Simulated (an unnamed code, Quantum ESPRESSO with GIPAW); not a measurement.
# 13C and 1H NMR of CH4N2O, calculated, part 2 of 2

Wanted: NMR shieldings and quadrupolar couplings for each site of CH4N2O.

Quantum ESPRESSO with GIPAW; PBEsol.

So far. Step 3 (Magnetic response): An axis of order three or more runs through O, N(1), N(2) and C, so two principal values coincide and the skew is ±1. In this run the largest span is that of C (site symmetry 4mm), with principal values -83.9, -83.9 and 249.8 ppm. On O the most shielded direction lies along its short bond to C: a field along the bond can't mix the bonding orbital with those across it, so the paramagnetic term is smallest there.

### Step 4. Field gradients

Level of this step: DFT, PBEsol, plane-wave PAW, default files, scalar-relativistic, field gradients (unnamed code).

2H, 17O and 14N have a quadrupole moment, which couples to the field gradient and broadens the lines. The gradient is a property of the ground-state density and needs no response; it is taken from a second code that counts the whole PAW charge. C_Q = eQV_zz/h, with Q = 0.00285783 barn for 2H, -0.02558 barn for 17O, 0.02044 barn for 14N.

This step: DFT, PBEsol, plane-wave PAW, default files (PAW set soft_2), scalar-relativistic, field gradients (unnamed code), on the same atoms.

File input.yaml:

```yaml
crystal:
  lattice:
    - [5.161888, 0.0, 0.0]
    - [0.0, 5.161888, 0.0]
    - [0.0, 0.0, 5.664139]
  atoms:
    - { symbol: O, position: [0.0, 0.5, 0.673178169] }
    - { symbol: O, position: [0.5, 0.0, 0.326821831] }
    - { symbol: "N", position: [0.0, 0.0, 0.0] }
    - { symbol: "N", position: [0.5, 0.5, 0.0] }
    - { symbol: "N", position: [0.0, 0.5, 0.2471804525] }
    - { symbol: "N", position: [0.5, 0.0, 0.7528195475] }
    - { symbol: C, position: [0.5, 0.0, 0.5389684356] }
    - { symbol: C, position: [0.0, 0.5, 0.4610315644] }
    - { symbol: H, position: [0.5, 0.3319369717, 0.8948605292] }
    - { symbol: H, position: [0.0, 0.8319369717, 0.1051394708] }
    - { symbol: H, position: [0.6680630283, 0.5, 0.1051394708] }
    - { symbol: H, position: [0.8319369717, 0.0, 0.8948605292] }
    - { symbol: H, position: [0.5, 0.6680630283, 0.8948605292] }
    - { symbol: H, position: [0.1680630283, 0.0, 0.8948605292] }
    - { symbol: H, position: [0.0, 0.1680630283, 0.1051394708] }
    - { symbol: H, position: [0.3319369717, 0.5, 0.1051394708] }
kpoints:
  mp_grid: { grid: [4, 4, 3] }
scf:
  occupations: { method: fixed }
hamiltonian:
  xc: pbesol
  pseudopotentials: { kind: paw, frozen_core: stored }
output:
  forces: false
  stress: false
  efg:
    quadrupole_moments_barn: { O: -0.02558, "N": 0.02044, H: 0.00285783 }
  write_density: true
  write_potential: true
  elf: true
  volumetric_format: npy
```

Launch:

```console
> dft run input.yaml --threads 4 --pin off --max-ram 16384MiB --backend cpu --events-out ev --progress --plain --runs-dir out
```

Output:

```text
[... set-up, SCF cycles and energies left out ...]
--- PAW observables at the nuclei: V_zz in 10²¹ V/m², potentials from the cell's mean, atoms counted from 1 ---
  atom   1  O  V_zz =    +8.981846   η = 0.0000   by run symmetry: allowed   C_q = -5.5555 MHz
  atom   2  O  V_zz =    +8.981846   η = 0.0000   by run symmetry: allowed   C_q = -5.5555 MHz
  atom   3  N  V_zz =    -0.118740   η = 0.0000   by run symmetry: allowed   C_q = -0.0587 MHz
  atom   4  N  V_zz =    -0.118740   η = 0.0000   by run symmetry: allowed   C_q = -0.0587 MHz
  atom   5  N  V_zz =    +0.366181   η = 0.0000   by run symmetry: allowed   C_q = +0.1810 MHz
  atom   6  N  V_zz =    +0.366181   η = 0.0000   by run symmetry: allowed   C_q = +0.1810 MHz
  atom   7  C  V_zz =    -2.766598   η = 0.0000   by run symmetry: allowed
  atom   8  C  V_zz =    -2.766598   η = 0.0000   by run symmetry: allowed
  atom   9  H  V_zz =    +2.450981   η = 0.0120   by run symmetry: allowed   C_q = +0.1694 MHz
  atom  10  H  V_zz =    +2.450981   η = 0.0120   by run symmetry: allowed   C_q = +0.1694 MHz
  atom  11  H  V_zz =    +2.450981   η = 0.0120   by run symmetry: allowed   C_q = +0.1694 MHz
  atom  12  H  V_zz =    +2.450981   η = 0.0120   by run symmetry: allowed   C_q = +0.1694 MHz
  atom  13  H  V_zz =    +2.450981   η = 0.0120   by run symmetry: allowed   C_q = +0.1694 MHz
  atom  14  H  V_zz =    +2.450981   η = 0.0120   by run symmetry: allowed   C_q = +0.1694 MHz
  atom  15  H  V_zz =    +2.450981   η = 0.0120   by run symmetry: allowed   C_q = +0.1694 MHz
  atom  16  H  V_zz =    +2.450981   η = 0.0120   by run symmetry: allowed   C_q = +0.1694 MHz
--- Band table (eV; the first three rows and the last of 12) ---
  k-point 0: bands = ["-20.6368", "-20.5752", "-17.3218", "-16.9204", "-15.8777", "-15.7021", "-7.2482", "-7.2482", "-6.9118", "-6.5843", "-6.5843", "-6.2710", "-6.1395", "-6.0917", "-4.4416", "-4.4416", "-4.0229", "-4.0229", "-3.4727", "-2.9445", "-0.8418", "-0.8418", "-0.2718", "-0.2718", "4.4877", "6.6929", "6.6929", "7.1470", "7.1470", "7.5426", "8.6947", "8.8964", "9.3164", "10.0446", "10.7242", "10.7242", "11.3421", "11.4071", "11.4071", "11.7469"]
  k-point 1: bands = ["-20.6304", "-20.5745", "-17.3522", "-16.9199", "-15.8795", "-15.6824", "-7.1859", "-7.1859", "-7.0350", "-6.5761", "-6.5761", "-6.2817", "-5.9514", "-5.8215", "-4.6046", "-4.6046", "-4.0991", "-4.0991", "-3.7368", "-3.2138", "-0.5898", "-0.5898", "-0.2402", "-0.2402", "5.0841", "6.4801", "6.4801", "7.2126", "7.2126", "7.7650", "8.2552", "9.4036", "9.6808", "10.3606", "10.3606", "10.4226", "10.4305", "11.7810", "11.8839", "11.8839"]
  k-point 2: bands = ["-20.6267", "-20.5832", "-17.2569", "-16.9676", "-15.8714", "-15.7411", "-7.3027", "-7.1558", "-6.9311", "-6.7947", "-6.6865", "-6.3617", "-5.9430", "-5.8579", "-4.4853", "-4.3842", "-4.2276", "-4.0891", "-3.2510", "-2.9127", "-0.7616", "-0.7292", "-0.3591", "-0.3131", "5.0521", "6.3975", "6.6489", "6.7363", "7.0471", "7.4996", "8.9130", "9.5149", "9.5952", "9.8629", "10.1929", "10.8547", "11.1027", "11.1122", "11.4249", "11.6574"]
  k-point 11: bands = ["-20.5997", "-20.5997", "-17.0627", "-17.0627", "-15.8858", "-15.8858", "-7.5894", "-7.5894", "-6.7961", "-6.7961", "-6.2233", "-6.2233", "-5.8554", "-5.8554", "-4.5499", "-4.5499", "-4.0800", "-4.0800", "-2.8148", "-2.8148", "-1.0213", "-1.0213", "-0.3364", "-0.3364", "6.2882", "6.2882", "6.8982", "6.8982", "7.1362", "7.1362", "8.8190", "8.8190", "10.1261", "10.1261", "10.3445", "10.3445", "10.6284", "10.6284", "11.7311", "11.7311"]

[the lines on potentials at the nuclei are left out]
```

The job ended after 1.2 s (4 threads of Arm Neoverse V2, shared host; peak memory 0.46 GiB).

Among nuclei of half-integer spin the second-order effect is largest for 17O on O (spin 5/2, C_Q -5.56 MHz): at 9.4 T it moves the centre of gravity of the MAS line by -63 ppm from δ_iso, and by a quarter of that at twice the field, by δ_Q = −(3/40)(C_Q/ν0)²(1 + η²/3)[I(I+1) − 3/4]/[I²(2I−1)²] × 10⁶ ppm with ν0 = 54.3 MHz.

### Step 5. From shieldings to shifts

A shielding is counted from the bare nucleus and a shift from a reference compound, with the opposite sign. A fitted line does better than one reference, as its slope takes up part of the functional's error. For ¹H and ⁷Li, with little paramagnetic shielding, slope and scatter come mostly from geometry, vibration and the shape term.

To turn shieldings into shifts, lines fitted to measured solids are used. 13C: δ = (162.2 − σ), zero at TMS, fitted to 6 measured values, from C, KHCO3, Li2CO3, MgCO3, Na2CO3 and SiC, with a scatter of 0.77 ppm r.m.s., on σ without the shape term; 1H: δ = (29.71 − σ) / 1.204, zero at TMS, fitted to 11 measured values, from Ca(BH4)2, Ca(OH)2, CsH2PO4, LiBH4, LiH, MgH2, NaH, NaOH and NH4H2PO4, with a scatter of 0.61 ppm r.m.s., with σ taken with the shape term of a sphere (6.8 ppm here). Kinds of site that fitted badly were split off after the misses were seen, so the scatter is that of the points kept.

Covalently bonded atoms count as neighbours within 1.18 times the sum of their radii. Otherwise a cation's neighbours lie within 1.2 times its shortest bond (1.3 for large cations, each anion's radius taken off where they differ), and an anion's are the cations that count it.

```csv
site,atom no.,atoms in cell,surroundings,bonds (Å),δ_iso (ppm),C_Q (MHz),η_Q
O,1,2,bound to C,1.202,-,-5.56,0.00
N(1),3,2,bound to H4,1.052,-,-0.06,0.00
N(2),5,2,bound to C,1.211,-,0.18,0.00
C,7,2,CON,1.20 to 1.21,134.9,-,-
H,9,8,"bound to N, H bond to N at 1.89 Å",1.052,6.08,0.169,0.01
```

By surroundings the N shieldings are 1-coordinate: 147.3; 4-coordinate: 191.5 ppm.

Simulated spectrum: 13C static powder, 9.4 T (100.7 MHz), lines broadened by 6.7 ppm; rigid lattice, with dipolar and J couplings left out.

δ (ppm), intensity and a bar:
```
      286       0.00 
      273       0.00 
      260       0.01 
      248       0.60 ##################
      244       1.00 ##############################
      236       0.57 #################
      223       0.38 ###########
      210       0.30 #########
      198       0.26 ########
      185       0.23 #######
      173       0.21 ######
      161       0.19 ######
      148       0.18 #####
      135       0.17 #####
      122       0.16 #####
      110       0.15 #####
       98       0.15 ####
       85       0.14 ####
       73       0.14 ####
       60       0.13 ####
       47       0.13 ####
       35       0.12 ####
       23       0.12 ####
       10       0.12 ###
       -3       0.11 ###
      -15       0.11 ###
      -28       0.11 ###
      -41       0.11 ###
      -53       0.10 ###
      -65       0.10 ###
      -78       0.10 ###
      -90       0.02 #
     -103       0.00 
     -116       0.00 
     -128       0.00
```

Most prominent maxima (ppm: height): 244: 1.00.

Simulated spectrum, 1H MAS at 62.5 kHz, 9.4 T (400.2 MHz), lines broadened by 0.5 ppm; rigid lattice, with dipolar and J couplings left out: a single narrow line at 6.08 ppm.

### Step 6. Other settings and structures

Each row names what was changed: another functional shows how far the paramagnetic term hangs on the exchange-correlation form; another cutoff tests the basis.

Changes of σ_iso (ppm) against the run above (PBEsol, cutoffs 55 and 340 Ry, mesh 4×4×3).

```csv
run,f-sum miss,O,N(1),N(2),C,H
LDA,0.0018,-2.7,-2.1,-5.2,-4.8,-0.20
cutoffs 45 and 340 Ry (coarse on purpose),0.010,-0.5,-0.2,-0.2,+0.0,-0.05
```

The largest move is -5.2 ppm, on N(2), from LDA.

### Step 7. What came out

- 13C shift: 134.9 ppm
- 1H shift: 6.08 ppm
- 2H size of C_Q: 0.169 MHz
- 17O shielding without shape term: 184.8 ppm
- 17O size of C_Q: 5.56 MHz
- 15N shielding without shape term: 147.3, 191.5 ppm
- 14N size of C_Q: 0.18, 0.06 MHz

**Reading.** 13C has one site (CON), with isotropic shift 134.9 ppm. 1H has one site (bound to N, H bond to N at 1.89 Å), with isotropic shift 6.08 ppm. A finer mesh and a higher cutoff were not carried through on these files. The run with cutoffs 45 and 340 Ry is off by 0.025 ppm on C, and by 0.55 ppm at most. The largest change with the functional is 5.2 ppm in absolute shielding; part of that drops out once each functional has its own reference line. Hydrogen's values are less sure: spans of ¹H carry errors of some ppm on PAW files, the bulk susceptibility matters on its narrow scale, and it is treated as a fixed classical nucleus at 0 K. In PBE checks against another PAW code, field gradients made this way came out (cores as stored) 4 to 9 % larger on O (three silicas and corundum) and 6 % smaller on Al (corundum alone). Groups such as NH4 often reorient fast at room temperature, which averages anisotropies and couplings that this rigid-lattice calculation keeps whole. This build of gipaw.x prints that it is not audited and that its numbers are no references by themselves. It also reports spline_ps as false although the input sets it; why was not traced. The field gradients use PAW files made for PBE.

[Banner, clock, file and message-heading lines were taken out of the pw.x and gipaw.x logs.]

[Logs are printed without paths, hosts, clocks, repeated set-up lines and the standing remarks that a program may print on its own settings, such as how far it seeks lower states.]

[Hosts, paths, dates, database ids (printed as entryN), source tags and the programs' standing remarks are cut or masked in the printed files.]

[Where no reference line passes its bar on scatter, no shift is given, so a measured shift of this compound may stand uncompared.]

[This study's Quantum ESPRESSO runs used a patched development version (8.0dev).]
